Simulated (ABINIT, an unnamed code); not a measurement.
# NaF (Villiaumite): Raman and infrared activity

Which lines does NaF (Villiaumite) show in Raman and infrared spectra?

Main program and level: ABINIT 10.8.3; DFT LDA, scalar-relativistic, plane waves, PseudoDojo norm-conserving pseudopotentials.

This is a report of a sequence of runs, with most program output left out.

The database entry behind the starting cell differs from later determinations by our own check (0.1 to 0.3 % short, probably kX units), so it need not match the best structure at ambient conditions.

### 1. The starting structure

Symmetry: Fm-3m, No. 225, cubic system. The conventional cell has a = 4.502 Å, b = 4.502 Å, c = 4.502 Å, α = 90.00°, β = 90.00°, γ = 90.00°. Na has 6 F at 2.25 Å nearest. Nearest to F lie 6 Na at 2.25 Å. Farther neighbours and most contacts between anions are not listed.

Coordinates:

```cif
data_structure
_symmetry_space_group_name_H-M 'P 1'
_symmetry_Int_Tables_number 1
_cell_length_a 3.1831
_cell_length_b 3.1831
_cell_length_c 3.1831
_cell_angle_alpha 60.000
_cell_angle_beta 60.000
_cell_angle_gamma 60.000
_cell_volume 22.80
loop_
_atom_site_label
_atom_site_type_symbol
_atom_site_fract_x
_atom_site_fract_y
_atom_site_fract_z
_atom_site_occupancy
Na1 Na 0.00000 0.00000 0.00000 1
F2 F 0.50000 0.50000 0.50000 1
```

### 2. Relaxing the cell and atoms

The harmonic expansion needs vanishing forces, and a free crystal bears no stress, so cell and atoms are brought to rest. Stress is more sensitive to the basis than forces are: the last 3 Ha under the cutoff are smoothed with ecutsm, and the cutoff is raised above that of the later runs.

The starting cell comes from a relaxation made beforehand in the unnamed code (LDA, PseudoDojo NC).

Input file relax.abi:

```
# relaxation
ionmov 2
optcell 2
dilatmx 1.08
ntime 40
tolmxf 1.0d-05
tolvrs 1.0d-14
prtwf 0
prtden 0
chksymtnons 0

# basis, mesh and filling
ecut 47.0
ecutsm 3.0
ngkpt 8 8 8
nshiftk 1
shiftk 0.0 0.0 0.0
istwfk *1
occopt 1
nband 8
nstep 100
diemac 9.0
prtebands 0
prtgsr 0

# cell and atoms
acell 6.015096291 6.015096291 6.015096291
rprim 
    0.0 0.7071067812 0.7071067812
    0.7071067812 0.0 0.7071067812
    0.7071067812 0.7071067812 0.0
ntypat 2
znucl 11 9
natom 2
typat 1 2
xred 
    0.0 0.0 0.0
    0.5 0.5 0.5
pp_dirpath "./pseudo"
pseudos "Na.upf, F.upf"
```

The run is started by

```
$ OMP_NUM_THREADS=1 mpirun -n 4 abinit relax.abi > relax.log
```

Little changed from the start: no atom moved by 0.005 Å and no cell edge by 0.1 %.

Read from the output:

| Item | Value |
| --- | --- |
| volume per atom | 11.40 Å³ |
| pressure | 3.33e-6 GPa |

### 3. Ground state

First-order wavefunctions inherit every error of the ground state, hence the very tight tolvrs. The mesh is shifted off Γ, since shifted meshes converge sums over the zone faster.

Input file gs.abi:

```
# ground state
tolvrs 1.0d-16
prtden 1
prtwf 1

# basis, mesh and filling
ecut 38.0
ngkpt 6 6 6
nshiftk 4
shiftk 
    0.5 0.5 0.5
    0.5 0.0 0.0
    0.0 0.5 0.0
    0.0 0.0 0.5
istwfk *1
occopt 1
nband 8
nstep 100
diemac 9.0
prtebands 0
prtgsr 0

# cell and atoms
acell 6.015496821 6.015496821 6.015496821
rprim 
    0.0 0.7071067812 0.7071067812
    0.7071067812 0.0 0.7071067812
    0.7071067812 0.7071067812 0.0
ntypat 2
znucl 11 9
natom 2
typat 1 2
xred 
    0.0 0.0 0.0
    0.5 0.5 0.5
pp_dirpath "./pseudo"
pseudos "Na.upf, F.upf"
```

The run is started by

```
$ OMP_NUM_THREADS=1 mpirun -n 4 abinit gs.abi > gs.log
```

This step gave:

* pressure: -0.9790 GPa

The cell stands at -0.98 GPa: the relaxation ran with a smoothed and higher cutoff and on another k mesh.

### 4. Empty bands

Empty bands on the ground state's density check that the gap assumed so far is there in this cell.

Input file gap.abi:

```
# empty bands on the ground state's density
iscf -2
getden_filepath "gso_DEN"
tolwfr 1.0d-12
nbdbuf 2
prtwf 0

# basis, mesh and filling
ecut 38.0
ngkpt 8 8 8
nshiftk 1
shiftk 0.0 0.0 0.0
istwfk *1
occopt 1
nband 12
nstep 100
diemac 9.0
prtebands 0
prtgsr 0

# cell and atoms
acell 6.015496821 6.015496821 6.015496821
rprim 
    0.0 0.7071067812 0.7071067812
    0.7071067812 0.0 0.7071067812
    0.7071067812 0.7071067812 0.0
ntypat 2
znucl 11 9
natom 2
typat 1 2
xred 
    0.0 0.0 0.0
    0.5 0.5 0.5
pp_dirpath "./pseudo"
pseudos "Na.upf, F.upf"
```

The run is started by

```
$ OMP_NUM_THREADS=1 mpirun -n 4 abinit gap.abi > gap.log
```

Numbers from this step:

* gap on the k-mesh: 6.480 eV

In this cell the gap on the mesh is 6.5 eV, direct, so fixed occupations hold.

### 5. Linear response at Γ

The derivative of the wavefunctions by k comes first, since the response to a field is built on it; then the field and the displacements that symmetry doesn't supply are solved at q = 0. By the 2n+1 theorem the first-order wavefunctions also give third derivatives: Raman tensors and the non-linear susceptibility.

It reads the wavefunctions written in step 3.

Input file dfpt_gamma.abi:

```
ndtset 3

# common to the responses
getwfk_filepath "gso_WFK"
kptopt 2
nqpt 1
qpt 0.0 0.0 0.0
asr 0
chneut 0

# d/dk
rfelfd1 2
rfdir1 1 1 1
iscf1 -3
tolwfr1 1.0d-20

# displacements, field
rfphon2 1
rfatpol2 1 2
rfdir2 1 1 1
rfelfd2 3
getddk2 1
tolvrs2 1.0d-10
prepanl2 1
prtden2 1

# third order
optdriver3 5
getden_filepath3 "gso_DEN"
get1den3 2
get1wf3 2
getddk3 1
d3e_pert1_elfd3 1
d3e_pert1_phon3 1
d3e_pert1_atpol3 1 2
d3e_pert1_dir3 1 1 1
d3e_pert2_elfd3 1
d3e_pert2_dir3 1 1 1
d3e_pert3_elfd3 1
d3e_pert3_dir3 1 1 1
usepead3 1
tolvrs3 1.0d-10

# basis, mesh and filling
ecut 38.0
ngkpt 6 6 6
nshiftk 4
shiftk 
    0.5 0.5 0.5
    0.5 0.0 0.0
    0.0 0.5 0.0
    0.0 0.0 0.5
istwfk *1
occopt 1
nband 8
nstep 100
diemac 9.0
prtebands 0
prtgsr 0

# cell and atoms
acell 6.015496821 6.015496821 6.015496821
rprim 
    0.0 0.7071067812 0.7071067812
    0.7071067812 0.0 0.7071067812
    0.7071067812 0.7071067812 0.0
ntypat 2
znucl 11 9
natom 2
typat 1 2
xred 
    0.0 0.0 0.0
    0.5 0.5 0.5
pp_dirpath "./pseudo"
pseudos "Na.upf, F.upf"
```

The run is started by

```
$ OMP_NUM_THREADS=1 mpirun -n 4 abinit dfpt_gamma.abi > dfpt_gamma.log
```

Read from the output:

```yaml
miss_of_the_charge_sum_rule: 4.80e-4 e
largest_acoustic_frequency_at_the_zone_centre_before_the_sum_rule: 7.19 cm⁻¹
highest_optical_zone_centre_mode_no_lo_to_term: 276.3 cm⁻¹
lowest_optical_zone_centre_mode: 276.3 cm⁻¹
mean_high_frequency_dielectric_constant: 1.932
largest_born_charge_in_size_third_of_the_trace: 0.999 e
```

Born charge (rows field, columns displacement), before the sum rule (e), principal values of the symmetric part by kind of site:

```csv
atom,atoms with these values,low,middle,high,mean
Na1,1,0.9990,0.9990,0.9990,0.9990
F2,1,-0.9985,-0.9985,-0.9985,-0.9985
```

In full for Na1:

```
0.9990 0.0000 0.0000
0.0000 0.9990 0.0000
0.0000 0.0000 0.9990
```

High-frequency dielectric tensor:

```
1.93 0.00 0.00
0.00 1.93 0.00
0.00 0.00 1.93
```

The acoustic modes at Γ come out as far as 7.2 cm⁻¹ from zero, where they should vanish, a small numerical error; the Born charges miss their sum rule by 4.8e-4 e, which is good.

### 6. Modes with the sum rule

anaddb reads the merged derivatives, imposes the acoustic sum rule and charge neutrality, and adds the LO-TO term along chosen directions.

Input file anaddb.abi:

```
ddb_filepath "gamma_DDB"
output_file "anaddb.abo"
outdata_prefix "anaddb"
asr 1
chneut 1
enunit 2
eivec 1
nph1l 1
qph1l 0.0 0.0 0.0 1.0
dieflag 1
nph2l 3
qph2l 
    1.0 0.0 0.0 0.0
    0.0 0.0 1.0 0.0
    1.0 1.0 1.0 0.0
nlflag 1
ramansr 1
alphon 1
prtmbm 1
```

Input file mrgddb.in:

```
gamma_DDB
merged
3
dfpt_gammao_DS2_DDB
dfpt_gammao_DS3_DDB
gso_DDB
```

The run is started by

```
$ mrgddb < mrgddb.in > mrgddb.log
$ OMP_NUM_THREADS=1 anaddb anaddb.abi > anaddb.log
```

Read from the output:

- highest optical zone-centre mode (no LO-TO term): 276.2 cm⁻¹
- lowest optical zone-centre mode: 276.2 cm⁻¹
- mean static dielectric constant: 4.643
- highest mode moved by the LO-TO term: 428.2 cm⁻¹

No LO-TO term; unit eigenvectors of the mass-weighted matrix, from anaddb's displacements. Modes at Γ, with each element's share of the kinetic energy:

```csv
mode,frequency (cm⁻¹),symmetry,Na %,F %
1,0.0,acoustic,55,45
2,0.0,acoustic,55,45
3,0.0,acoustic,55,45
4,276.2,T1u,45,55
5,276.2,T1u,45,55
6,276.2,T1u,45,55
```

Displacements in mode 5 (276.2 cm⁻¹), the largest set to 1:
```
Na1  0.00 -0.83  0.00
F2   0.00  1.00  0.00
```

Trace of the oscillator strength, degenerate modes summed. Lines of the infrared spectrum (strongest = 100):

```csv
position (cm⁻¹),lines merged,"IR intensity, relative"
276,3,100
```

Static dielectric tensor (ions relaxed, fixed cell):

```
4.64 0.00 0.00
0.00 4.64 0.00
0.00 0.00 4.64
```

The rule moves no optical mode by more than 0.1 cm⁻¹.

### 7. Sum rules set otherwise (asr 0)

Without the rule the raw error of the acoustic modes shows.

anaddb.abi: that of step 6 with these lines changed.

```diff
@@ -3,4 +3,4 @@
 outdata_prefix "anaddb"
-asr 1
-chneut 1
+asr 0
+chneut 0
 enunit 2
```

mrgddb.in is that of step 6.

Read from the output:

```yaml
highest_optical_zone_centre_mode_no_lo_to_term: 276.3 cm⁻¹
lowest_optical_zone_centre_mode: 276.3 cm⁻¹
mean_static_dielectric_constant: 4.641
```

Zone-centre frequencies as printed; negative means imaginary. Modes:

```csv
mode,frequency (cm⁻¹)
1,7.19
2,7.19
3,7.19
4,276.3
5,276.3
6,276.3
```

### 8. A second program

The same cell, potentials and cutoff go through another code, on another k mesh. Its k mesh is centred on Γ.

This step: DFT LDA, scalar-relativistic, plane waves, PseudoDojo norm-conserving pseudopotentials (unnamed code).

Input file input.yaml:

```yaml
crystal:
  lattice:
    - [0.0, 2.2509074405, 2.2509074405]
    - [2.2509074405, 0.0, 2.2509074405]
    - [2.2509074405, 2.2509074405, 0.0]
  atoms:
    - { symbol: Na, position: [0.0, 0.0, 0.0] }
    - { symbol: F, position: [0.5, 0.5, 0.5] }
kpoints:
  mp_grid: { grid: [8, 8, 8] }
hamiltonian:
  xc: lda
  pseudopotentials: { kind: nc, accuracy: standard }
scf:
  occupations: { method: fixed }
output:
  eigenvalues: true
basis:
  ecutwfc: 1034.033
phonons:
  method: dfpt
  dielectric: true
  rigid_motions: translations
  raman: true
```

The run is started by

```
$ dft run input.yaml --threads 4 --pin off --max-ram 8192MiB --backend cpu --events-out ev --progress --plain --runs-dir out
```

Run time: 49 s. Hardware: 4 threads; peak memory 0.71 GiB; 2.7 min of CPU time.

This step gave:

- sum-rule residual before enforcement: 7.36e-4 eV/Å²
- miss of the charge sum rule: 6.45e-5 e
- highest optical zone-centre mode (no LO-TO term): 276.1 cm⁻¹
- lowest optical zone-centre mode: 276.1 cm⁻¹
- mean high-frequency dielectric constant: 1.931
- largest Born charge in size (third of the trace): 0.9989 e
- mean static dielectric constant: 4.645

Transverse modes. Lines of the infrared spectrum (strongest = 100):

```csv
position (cm⁻¹),label,"IR intensity ((D/Å)²/amu), degenerate modes summed, relative"
276,T1u,100
```

### 9. Side by side: ABINIT PseudoDojo and the unnamed code, PseudoDojo

Worked out from the results:

| Property | Result |
| --- | --- |
| root-mean-square difference | 0.05 cm⁻¹ |
| largest difference | 0.05 cm⁻¹ |

Frequencies side by side, by row:

```csv
q (reciprocal lattice),mode,ABINIT PseudoDojo (cm⁻¹),"unnamed code, PseudoDojo (cm⁻¹)"
0 0 0,1,0,0
0 0 0,2,0,0
0 0 0,3,0,0
0 0 0,4,276.2,276.1
0 0 0,5,276.2,276.1
0 0 0,6,276.2,276.1
```

The two runs side by side. Further quantities:

```csv
quantity,ABINIT PseudoDojo,"unnamed code, PseudoDojo"
mean ε∞,1.932,1.931
"largest Born charge in size (e; the first before, the second after the charge sum rule)",0.999,0.999
summed IR intensity ((D/Å)²/amu),6.637,6.638
summed Raman activity (Å⁴/amu),0,0
```

At the zone centre the largest difference (acoustic modes at Γ apart) is 0.02 % of the highest mode.

### 10. Results

| Item | Value |
| --- | --- |
| space group after relaxation | Fm-3m |
| volume per atom | 11.4 Å³ |
| highest optical zone-centre mode (no LO-TO term) | 276.2 cm⁻¹ |
| highest mode moved by the LO-TO term | 428.2 cm⁻¹ |
| mean high-frequency dielectric constant | 1.93 |
| largest Born charge in size (third of the trace) | 0.999 e |
| mean static dielectric constant | 4.64 |
| imaginary optical modes at the zone centre (no q mesh in this session) | none |
| largest difference from the unnamed code, PseudoDojo | 0.05 cm⁻¹ |

**Reading.** No mode is Raman active in this structure; the strongest infrared line lies at 276 cm⁻¹. At the LDA level the optical modes of NaF (Villiaumite) at the zone centre (no LO-TO term) lie at 276 cm⁻¹. The base run prints -0.98 GPa, mostly the error of a finite basis; the relaxation, with a smoothed and higher cutoff, had brought the cell to rest. Along the directions run, the highest mode that the macroscopic field moves lies at 428 cm⁻¹. Lattice motion raises the mean dielectric constant from 1.932 to 4.643. The Born charge of F is -0.9985 e against a formal charge of -1, close to the ionic value. The Lyddane-Sachs-Teller relation holds: (ωLO/ωTO)² is 2.40 and ε₀/ε∞ is 2.40. ABINIT PseudoDojo and the unnamed code, PseudoDojo agree to 0.05 cm⁻¹ (0.02 % of the highest mode compared) on all solved modes but the acoustic ones at Γ, without the LO-TO term. These are harmonic frequencies at zero temperature: anharmonic shifts and linewidths and thermal expansion are left out. The unnamed code warns that the cutoff lies 14 % under the one recommended for these files; agreement at one cutoff is not convergence.

[Host names and launcher messages were left out of these logs when they were recorded.]

[Logs are printed without paths, hosts, clocks, repeated set-up lines and the standing remarks that a program may print on its own settings, such as how far it seeks lower states.]

[Hosts, paths, dates, database ids (printed as entryN), source tags and the programs' standing remarks are cut or masked in the printed files.]
